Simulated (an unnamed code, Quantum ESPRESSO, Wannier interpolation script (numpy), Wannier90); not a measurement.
**ZnAg: spin Hall conductivity from Wannier functions**

How well does ZnAg turn a charge current into a spin current?

Program: the unnamed code. Level of theory: PBE, plane waves, spinors with spin–orbit coupling; Wannier interpolation. Results are calculated unless marked as measured.

## Step 1: The structure

Symmetry: Cm, No. 8, monoclinic system. The conventional cell has a = 4.975 Å, b = 2.873 Å, c = 4.418 Å, α = 90.00°, β = 90.38°, γ = 90.00°. Nearest to Zn lie 6 Ag at 2.75 to 2.77 Å and 6 Zn at 2.87 Å. Nearest to Ag lie 6 Zn at 2.75 to 2.77 Å and 6 Ag at 2.87 Å. Farther neighbours are not listed.

The cell is taken from the Materials Project. The cell comes from a database of computed structures and need not be a phase that has been made.

## Step 2: The state with spin–orbit coupling

Without spin–orbit coupling the spin Hall conductivity of a non-magnetic crystal vanishes, so the run uses two-component states. It also sets the energy scale for the windows of the Wannier step. A path through the zone is solved too, as a test for the model.

input.yaml

```yaml
crystal:
  lattice:
    - [2.4873260551, -1.4363366924, 0.0]
    - [2.4873260551, 1.4363366924, 0.0]
    - [-0.0290379432, 0.0, 4.4175516368]
  atoms:
    - { symbol: Zn, position: [0.33332127, 0.33332127, 0.24999943] }
    - { symbol: Ag, position: [0.66667473, 0.66667473, 0.75000157] }
kpoints:
  mp_grid: { grid: [8, 8, 5] }
  band_path:
    path:
      - [0.0, 0.0, 0.0]
      - [-0.3333692405, 0.3333692405, 0.0]
      - [-0.6666307595, -0.3333692405, 0.0]
      - [-0.5, -0.5, 0.0]
      - [0.0, 0.0, 0.0]
      - [-0.5, -0.5, 0.5]
    npoints: 15
scf:
  occupations: { method: fermi_dirac, width: 0.05 }
  n_extra_bands: 15
  max_iter: 120
  lower_state_search: "off"
hamiltonian:
  xc: pbe
  pseudopotentials: { kind: paw_fr, paw: { folder: soft_1 } }
magnetization:
  noncollinear: true
  spin_orbit: true
output:
  write_bands: true
  eigenvalues: true
checkpoint:
  write: ck
```

Command:

```bash
$ dft run input.yaml --threads 4 --pin off --max-ram 9216MiB --backend cpu --events-out ev --progress --plain --runs-dir out
```

Numbers of over 12 decimals in the logs are rounded to 6 here.

The program printed:

```text
scf.n_extra_bands = 15 over 31 filled bands (N_el = 31.0): the run solves 46 bands
Engine: dft, aarch64-unknown-linux-gnu
Pseudopotentials: kind: paw_fr
Pseudopotential: Zn, paw, valence charge 12, recommended cutoff 420 eV (normal), soft_1/Zn.paw
Pseudopotential: Ag, paw, valence charge 19, recommended cutoff 420 eV (normal), soft_1/Ag.paw
Functional definition: PBE
  parameter kappa = 0.804
  parameter beta = 0.066725
  exchange = pbe_x(kappa = kappa, mu = beta*pi^2/3)
  correlation = pbe_c(beta = beta)
non-collinear run that drives no moment, with spin-orbit: no starting moment large enough to seed its density (crystal.atoms[].spin), no starting occupations that ask for one, no magnetisation constraint and no magnetic field, so the semilocal B_xc is pinned to zero
Crystal: 2 atoms, lattice volume = 31.565 Å³
Basis set: ecut = 420 eV, 621 PW (Γ)
Bands: 46, of which v1, the nominal top of the filled ones, is band 31 counted from 1 (30 counted from 0)
Symmetry: 2 space group operations + 2 with time reversal
Magnetic group: BNS 8.33 (UNI 40), of the structure as read, at distance tolerance 3.2e-5 Å
k-points: 93 of 320 (time reversal used)
Projection manifold: j_resolved (fully-relativistic pseudo-atomic orbitals)
Non-local potential: Zn, projectors of the file, resolved by j, l = 0: 2, l = 1: 4, l = 2: 6, l = 3: 2
Non-local potential: Ag, projectors of the file, resolved by j, l = 0: 3, l = 1: 4, l = 2: 4, l = 3: 2
PAW form: soft (Blöchl's): semilocal exchange-correlation on the pseudo side does not see the compensation charge
PAW one-centre angular grid: Zn, 590 points (default); XC on 64 Gauss nodes
PAW one-centre angular grid: Ag, 590 points (default); XC on 96 Gauss nodes
Initial density: superposition of atomic densities (chi_scale 0.1, normalization cell, long waves kept (reshape's long-wave potential 0.00 eV rms))
Initial wavefunctions: pseudopotential atomic-orbital guess
Functional: x = pbe(κ = 0.804, μ = 0.219515), c = pbe(β = 0.066725)
SCF iter   1: F=—  HF=-10912.916530 eV  |F-HF|=—  |Δ(HF+E_count)|=         —  Δρ=9.76e-2  dr2=3.79e0  dr2_m=0.00e0 (ungated)  ethr=3.10e-3  |M|=0.00e0 ∫|m|=0.00e0 μB  |m|>n=0.0e0 m-floor=0.0e0 τ_xc=0.0e0  β_m=0.30  ⟨swp⟩=7.2  Hψ=22251  notcnv=0  defer=334
preconditioner: auto → none  [metal: Δε(μ)=0.106 eV  Ē_g=15.480 eV  σ=0.050 eV  W_gap=0.47  n_scr=8 (ndim 8)  ℏωp=31.7 eV  f_vac=0.000  D(μ)=0.62/eV (n_scr^D=2)  sad-step TF]
SCF iter   2: F=—  HF=-10912.326815 eV  |F-HF|=—  |Δ(HF+E_count)|=   5.90e-1  Δρ=4.86e-2  dr2=1.07e0  dr2_m=0.00e0 (ungated)  ethr=3.10e-3  |M|=0.00e0 ∫|m|=0.00e0 μB  |m|>n=0.0e0 m-floor=0.0e0 τ_xc=0.0e0  β_m=0.45  ⟨swp⟩=2.1  Hψ=6555  notcnv=0  defer=766
SCF iter   3: F=—  HF=-10912.083596 eV  |F-HF|=—  |Δ(HF+E_count)|=   2.43e-1  Δρ=1.29e-2  dr2=2.31e-2  dr2_m=0.00e0 (ungated)  ethr=3.10e-3  |M|=0.00e0 ∫|m|=0.00e0 μB  |m|>n=0.0e0 m-floor=0.0e0 τ_xc=0.0e0  β_m=0.55  ⟨swp⟩=2.2  Hψ=5802  notcnv=0  defer=766
SCF iter   4: F=—  HF=-10912.087064 eV  |F-HF|=—  |Δ(HF+E_count)|=   3.47e-3  Δρ=5.97e-3  dr2=7.03e-3  dr2_m=0.00e0 (ungated)  ethr=7.45e-5  |M|=0.00e0 ∫|m|=0.00e0 μB  |m|>n=0.0e0 m-floor=0.0e0 τ_xc=0.0e0  β_m=0.52  ⟨swp⟩=2.0  Hψ=8338  notcnv=0  defer=770
SCF iter   5: F=—  HF=-10912.086247 eV  |F-HF|=—  |Δ(HF+E_count)|=   8.16e-4  Δρ=2.21e-3  dr2=8.54e-4  dr2_m=0.00e0 (ungated)  ethr=2.27e-5  |M|=0.00e0 ∫|m|=0.00e0 μB  |m|>n=0.0e0 m-floor=0.0e0 τ_xc=0.0e0  β_m=0.46  ⟨swp⟩=2.0  Hψ=6256  notcnv=0  defer=770
SCF iter   6: F=—  HF=-10912.086137 eV  |F-HF|=—  |Δ(HF+E_count)|=   1.10e-4  Δρ=5.93e-4  dr2=1.03e-4  dr2_m=0.00e0 (ungated)  ethr=2.76e-6  |M|=0.00e0 ∫|m|=0.00e0 μB  |m|>n=0.0e0 m-floor=0.0e0 τ_xc=0.0e0  β_m=0.63  ⟨swp⟩=2.0  Hψ=5431  notcnv=0  defer=770
SCF iter   7: F=—  HF=-10912.086181 eV  |F-HF|=—  |Δ(HF+E_count)|=   4.38e-5  Δρ=9.38e-5  dr2=1.81e-6  dr2_m=0.00e0 (ungated)  ethr=3.32e-7  |M|=0.00e0 ∫|m|=0.00e0 μB  |m|>n=0.0e0 m-floor=0.0e0 τ_xc=0.0e0  β_m=0.73  ⟨swp⟩=2.2  Hψ=6423  notcnv=0  defer=770
SCF iter   8: F=—  HF=-10912.086184 eV  |F-HF|=—  |Δ(HF+E_count)|=   2.68e-6  Δρ=2.14e-5  dr2=1.24e-7  dr2_m=0.00e0 (ungated)  ethr=5.83e-9  |M|=0.00e0 ∫|m|=0.00e0 μB  |m|>n=0.0e0 m-floor=0.0e0 τ_xc=0.0e0  β_m=0.81  ⟨swp⟩=2.6  Hψ=5619  notcnv=0  defer=770
SCF iter   9: F=-10912.086184 eV  HF=-10912.086184 eV  |F-HF|=9.56e-9  |Δ(HF+E_count)|=   1.33e-8  Δρ=4.01e-6  dr2=1.12e-8  dr2_m=0.00e0 (ungated)  ethr=3.23e-10  |M|=0.00e0 ∫|m|=0.00e0 μB  |m|>n=0.0e0 m-floor=0.0e0 τ_xc=0.0e0  ⟨swp⟩=8.5  Hψ=16213  notcnv=0
SCF 1 converged in 9 iterations: F = -10912.086184 eV  dr2 = 1.12e-8
  greatest PAW one-centre occupation: 1.001 electrons in one spin orbital (limit 2), on the Ag atom at site 1 (counted from 0), in its partial waves of l = 0
NSCF: frozen V_eff on 76 k-points
SCF converged after 9 iterations
Magnetization: |M| = 0.0000 μB,  M = (+0.0000, +0.0000, +0.0000) μB
Absolute magnetization: 0.0000 μB (∫|m|)
  site 0: m = (+0.0000, +0.0000, +0.0000) μB, |m| = 0.0000 μB  (R = 1.14 Å)
  site 1: m = (+0.0000, +0.0000, +0.0000) μB, |m| = 0.0000 μB  (R = 1.14 Å)
Free energy (F): -10912.086184 eV
Harris-Foulkes:  -10912.086184 eV  (|F-HF|=9.56e-9)
Internal energy: -10912.075391 eV  (E = F + TS)
E sigma→0 (E₀):  -10912.080787 eV
Entropy (-TS):   -0.010792 eV (-5.396 meV/atom)
Fermi energy:    14.948592 eV
--- Per-component energies (eV) ---
  E_band       = -197.046183
  E_kinetic    = 612.717457
  E_local      = -3942.587310  (includes V_loc(G=0)·N_el)
  E_nonlocal   = 849.818294
  E_hartree    = 1725.458236
  E_xc         = -237.552199
  E_vxc        = -252.516440  (∫ρ·V_xc dr)
  E_paw        = -5852.508843  (= ΣΔE_a)
  E_vpaw       = -915.395911  (= ΣTr[D̂ρ^β])
  E_aug_tail   = 0.000137  (compensation charges beyond the density's cutoff)
  E_ewald      = -4067.421164
  E_smearing   = -0.010792  (= −TS)
  E_closure    = 0.000000  (closes the sum)
  Σ components = -10912.086184   (vs F -10912.086184, Δ=0.00e0)
--- Band table (eV; the first three rows and the last of 93) ---
  k-point 0: bands = [... 27 lower, 10.6072, 10.8658, 10.8658, 13.4182, 13.4182, 16.9396, 16.9396, 29.4501, ... 11 higher]
  k-point 1: bands = [... 27 lower, 10.5888, 10.8464, 10.8675, 11.6879, 11.6880, 19.2922, 19.2922, 29.5619, ... 11 higher]
  k-point 2: bands = [... 27 lower, 10.0112, 10.6292, 10.6293, 10.8335, 10.8472, 23.1760, 23.1760, 27.7283, ... 11 higher]
  k-point 92: bands = [... 27 lower, 11.4997, 13.3595, 13.3701, 14.1419, 14.1446, 16.4824, 16.4915, 18.2659, ... 11 higher]
```

Wall time 11 s (4 threads of Arm Neoverse V2, shared host); peak memory 0.66 GiB.

The column dr2 measures how far the density is from self-consistency, as an energy; F and HF (Harris–Foulkes) agree once it is small.

Numbers from this step:

| Item | Value |
| --- | --- |
| Fermi energy | 14.95 eV |

The run, held to time reversal, converged; its Fermi energy lies at 14.95 eV on this program's zero.

## Step 3: Wannier functions

Hall sums need up to millions of k-points, far too many to solve directly. Wannier functions carry the Hamiltonian from a coarse mesh to any point. States in the frozen window are kept exactly on the mesh, and the wide outer window gives the s and p orbitals states to project on.

Trial orbitals: Zn 4s, Zn 4p, Zn 3d, Ag 5s, Ag 5p and Ag 4d (36 spinor functions). The windows are counted from the Fermi energy of the run before: outer to 39.5 eV above it, frozen to 3.0 eV.

input.yaml, the sections that differ from step 2:

```yaml
kpoints:
  mp_grid: { grid: [8, 8, 5] }
checkpoint:
  read: ck
output:
  wannier:
    kmesh: [6, 6, 3]
    projections:
      - { species: Zn, l: s, shell: 4 }
      - { species: Zn, l: p, shell: 4 }
      - { species: Zn, l: d, shell: 3 }
      - { species: Ag, l: s, shell: 5 }
      - { species: Ag, l: p, shell: 5 }
      - { species: Ag, l: d, shell: 4 }
    seedname: w
    disentanglement: { window: [5.24, 54.49], frozen_window: [5.24, 17.95] }
# crystal, scf, hamiltonian, magnetization: as in step 2
```

The program printed:

```text
Zn: the file doesn't list 4p, so it is added from the neutral free atom; the dataset's partial waves leave at most 2.3e-4 of an orbital's norm unspanned inside its sphere
Ag: the file doesn't list 5p, so it is added from the neutral free atom; the dataset's partial waves leave at most 1.5e-3 of an orbital's norm unspanned inside its sphere
[...]
Crystal: 2 atoms, lattice volume = 31.565 Å³
Basis set: ecut = 420 eV, 621 PW (Γ)
Bands: 46, of which v1, the nominal top of the filled ones, is band 31 counted from 1 (30 counted from 0)
Symmetry: 2 space group operations + 2 with time reversal
[...]
k-points: 93 of 320 (time reversal used)
Projection manifold: j_resolved (fully-relativistic pseudo-atomic orbitals)
[...]
Stability of the state it starts from, as read at its close in the noncollinear treatment: not read negative (Ritz values of 1 − χ₀K, real part plus size of imaginary part, from 0.97 to 1.1, by its mixing steps under the symmetry group of the SCF that read it)
[...]
iter 1 solved again at ethr=9.29e-7 eV; its pass at ethr=3.10e-3 eV (dr2=2.88e-4 eV) is discarded
SCF iter   1: F=—  HF=-10912.086183 eV  |F-HF|=—  |Δ(HF+E_count)|=         —  Δρ=4.98e-6  dr2=1.24e-8  dr2_m=0.00e0 (ungated)  ethr=9.29e-7  |M|=0.00e0 ∫|m|=0.00e0 μB  |m|>n=0.0e0 m-floor=0.0e0 τ_xc=0.0e0  β_m=0.30  ⟨swp⟩=3.3  Hψ=33313  notcnv=0
eigensolver tolerance schedule: the retry pair's looser diagonalisation over-reported the residual by 23143.33 of it (diagonalisation noise at an unbounded share of the residual, at the tolerance the schedule requests for it); recorded, not acted on — ethr = c·dr2/N_el stays at c = 1.0e-1
[...]
SCF iter   2: F=—  HF=-10912.086184 eV  |F-HF|=—  |Δ(HF+E_count)|=   7.12e-7  Δρ=1.68e-6  dr2=7.76e-10  dr2_m=0.00e0 (ungated)  ethr=4.02e-11  |M|=0.00e0 ∫|m|=0.00e0 μB  |m|>n=0.0e0 m-floor=0.0e0 τ_xc=0.0e0  β_m=0.30  ⟨swp⟩=6.1  Hψ=15383  notcnv=0
SCF iter   3: F=-10912.086184 eV  HF=-10912.086184 eV  |F-HF|=1.46e-11  |Δ(HF+E_count)|=  2.26e-10  Δρ=6.21e-7  dr2=7.19e-11  dr2_m=0.00e0 (ungated)  ethr=2.50e-12  |M|=0.00e0 ∫|m|=0.00e0 μB  |m|>n=0.0e0 m-floor=0.0e0 τ_xc=0.0e0  ⟨swp⟩=1.0  Hψ=11007  notcnv=0
SCF 1 converged in 3 iterations: F = -10912.086184 eV  dr2 = 7.19e-11
[...]
NSCF: frozen V_eff on 36 k-points
the Wannier pass solved 36 of the 108 points of its mesh, and has the states at the others by symmetry: states obtained by the crystal's operations at points that were solved too leave a residual of 5.50e-13 eV (read by the count's bands and the next), within 1.67e-5 eV
[...]
SCF converged after 3 iterations
Magnetization: |M| = 0.0000 μB,  M = (+0.0000, +0.0000, +0.0000) μB
Absolute magnetization: 0.0000 μB (∫|m|)
  site 0: m = (+0.0000, +0.0000, +0.0000) μB, |m| = 0.0000 μB  (R = 1.14 Å)
  site 1: m = (+0.0000, +0.0000, +0.0000) μB, |m| = 0.0000 μB  (R = 1.14 Å)
Free energy (F): -10912.086184 eV
[...]
Internal energy: -10912.075391 eV  (E = F + TS)
E sigma→0 (E₀):  -10912.080787 eV
Entropy (-TS):   -0.010792 eV (-5.396 meV/atom)
Fermi energy:    14.948589 eV
[...]
--- Band table (eV; the first three rows and the last of 93) ---
  k-point 0: bands = [... 27 lower, 10.6072, 10.8658, 10.8658, 13.4182, 13.4182, 16.9396, 16.9396, 29.4501, ... 11 higher]
  k-point 1: bands = [... 27 lower, 10.5888, 10.8464, 10.8675, 11.6879, 11.6880, 19.2922, 19.2922, 29.5619, ... 11 higher]
  k-point 2: bands = [... 27 lower, 10.0112, 10.6292, 10.6292, 10.8335, 10.8472, 23.1760, 23.1760, 27.7283, ... 11 higher]
  k-point 92: bands = [... 27 lower, 11.4997, 13.3595, 13.3701, 14.1419, 14.1446, 16.4824, 16.4915, 18.2659, ... 11 higher]
```

The job ended after 28 s (4 threads; peak memory 0.94 GiB).

The run wrote the overlaps, projections and energies for the next step.

## Step 4: Sums over the zone

The spin Berry curvature peaks sharply where spin–orbit coupling splits states near the Fermi energy, so the sum is repeated on finer meshes, and a temperature smooths the occupation step.

A script picks the subspace from the projections, lowers the spread by a short descent, and takes spin and orbital operators from the orthonormalised projections. Pairs of states closer than 0.02 eV are damped in the spin and orbital sums (the key broadening serves the optics alone). Meshes are rounded to multiples of the Wannier mesh, and the results are averaged over the point group, which imposes its zeros and equalities. The tops of the windows are set anew from the energies on the Wannier mesh. 

berry.in

```
seed = w
model = projections
fermi_energy = 14.94859
temperature = 300
threads = 4
electrons = 23
meshes = 18 18 9  42 42 21  66 66 33
reduce_mesh = true
outer_window = 5.24 53.24
frozen_window = 5.24 17.95
subspace_iterations = 15
spread_steps = 150
start = atomic
broadening = 0.05
plane = -0.0 -0.5 -0.5  0 1 0  0 0 1
plane_points = 61
node_window = 0.2
node_mesh = 14
bands_file = bands.tsv
path = 0 0 0  -0.33336924 0.33336924 0  -0.66663076 -0.33336924 -0  -0.5 -0.5 -0  0 0 0  -0.5 -0.5 0.5
check_window = 1.5
```

Command:

```bash
$ python berry.py berry.in
```

The program printed:

```text
Wannier interpolation of Berry-phase quantities

 bands 82, functions 36, k-points 108 (6 6 3), neighbours 10
 states in the outer window: 62 to 72; frozen: 24 to 26
 subspace: Omega_I = 22.1682 A^2 after 15 iterations; least singular value of the projections 8.11e-02; spread descent 150 steps; share on the trial orbitals 0.9897
 total spread 29.1985 A^2
   n      centre (A)                     spread (A^2)
   1    2.0807    0.3449    1.0389     0.9706
   2    2.0996   -0.3783    1.0336     0.9738
   3    1.6972    0.1141    1.5729     0.8572
   4    1.6942   -0.1038    1.5752     0.8441
   5    0.9791    0.0436    1.1346     0.9545
   6    0.9771   -0.0432    1.1361     0.9529
[...]
sums are averaged over 4 operations of the point group (2 with time reversal)
 Fermi level of the model for 23 electrons at 300 K: 14.7149 eV (-234 meV from the typed one)

 bands on the path within 1.5 eV of the Fermi level: miss against the run's own, r.m.s. 63.0 meV, largest 137 meV (358 levels)
 model ready after 35 s

 anomalous Hall conductivity at the Fermi level (S/cm)
   mesh            T = 0: yz          zx          xy    |  T: yz          zx          xy       seconds   points summed
   18   18    9          0.0         0.0         0.0  |         0.0         0.0         0.0       2.1      2916
   42   42   21          0.0         0.0         0.0  |         0.0         0.0         0.0       7.0     10800
   66   66   33          0.0         0.0         0.0  |         0.0         0.0         0.0      25.0     39528
 mesh 18 18 9: spin Hall z:xy x:yz y:zx      19.8      15.3      -3.0; orbital    -507.5    -459.0     302.3; Nernst   0.000   0.000   0.000
 mesh 42 42 21: spin Hall z:xy x:yz y:zx     130.1      52.2      54.1; orbital    -606.7    -456.4     851.7; Nernst   0.000   0.000   0.000
 mesh 66 66 33: spin Hall z:xy x:yz y:zx      56.7      28.0      -3.8; orbital    -538.4    -455.1     438.6; Nernst   0.000   0.000   0.000
 largest part removed by the averaging on the shifted mesh 18 18 9 (noise of model and mesh): ahc 64, shc 44, ohc 174

 at the Fermi level, T = 300 K: states below 22.999, density of states 0.598 /eV a cell
[...]
plasma energies xx yy zz (eV):    8.910    9.001    9.506
[...]
spin Hall conductivity ((hbar/e) S/cm); rows current, columns field
   x         0.0        6.5        0.0
            -0.9        0.0       28.0
             0.0        0.6        0.0
   y        -0.5        0.0      -15.8
             0.0      -11.6        0.0
            -3.8        0.0       13.8
   z         0.0       56.7        0.0
           -57.7        0.0       11.5
             0.0       -8.1        0.0
 orbital (atom-centred) Hall conductivity ((hbar/e) S/cm); rows current, columns field
   x         0.0       -2.9        0.0
            -2.6        0.0     -455.1
             0.0     -456.7        0.0
   y         2.5        0.0      481.1
             0.0       -3.1        0.0
           438.6        0.0        6.0
   z         0.0     -538.4        0.0
           528.8        0.0        3.8
             0.0       14.7        0.0
 Berry curvature dipole D_ab:   0.0000  -0.1130   0.0000   0.1993   0.0000  -0.0202   0.0000  -0.0183   0.0000

[...]
curvature map on 61 x 61 points: largest |Omega| x y z (A^2)        3.6        2.6        1.8

 touching points of neighbouring bands within 0.2 eV: 2 found (2 s; the search isn't exhaustive)
    k (fractional)              lower band  E-EF (eV)  Chern number
   0.0257   0.1825   0.0296       23       0.136 line or unresolved
   0.3770  -0.2476  -0.2348       21       0.076 line or unresolved

 done after 76 s
```

The job ended after 77 s (4 threads; peak memory 0.59 GiB).

The model misses the run's bands near the Fermi energy by more than 50 meV r.m.s. or 400 meV, so its sums are not taken as properties.

This step gave:

```
least singular value of the projections            : 0.08113
miss along the path near the Fermi energy, r.m.s.  : 0.06304 eV
miss along the path near the Fermi energy, largest : 0.1372 eV
```

(Continued in part 2 of 2.)

[Logs and program files are shortened in this print: banners, set-up blocks, solver, clock and traceback lines can be left out without a mark of their own.]

[Logs are printed without paths, hosts, clocks, repeated set-up lines and the standing remarks that a program may print on its own settings, such as how far it seeks lower states.]

[Hosts, paths, dates, database ids (printed as entryN), source tags and the programs' standing remarks are cut or masked in the printed files.]

[Where a cell is said to come from a database of computed structures, the database is the Materials Project.]

[Lattice constants of own cells that a recipe calls measured were typed without a cited source.]

[This study's Quantum ESPRESSO runs used version 7.5.]
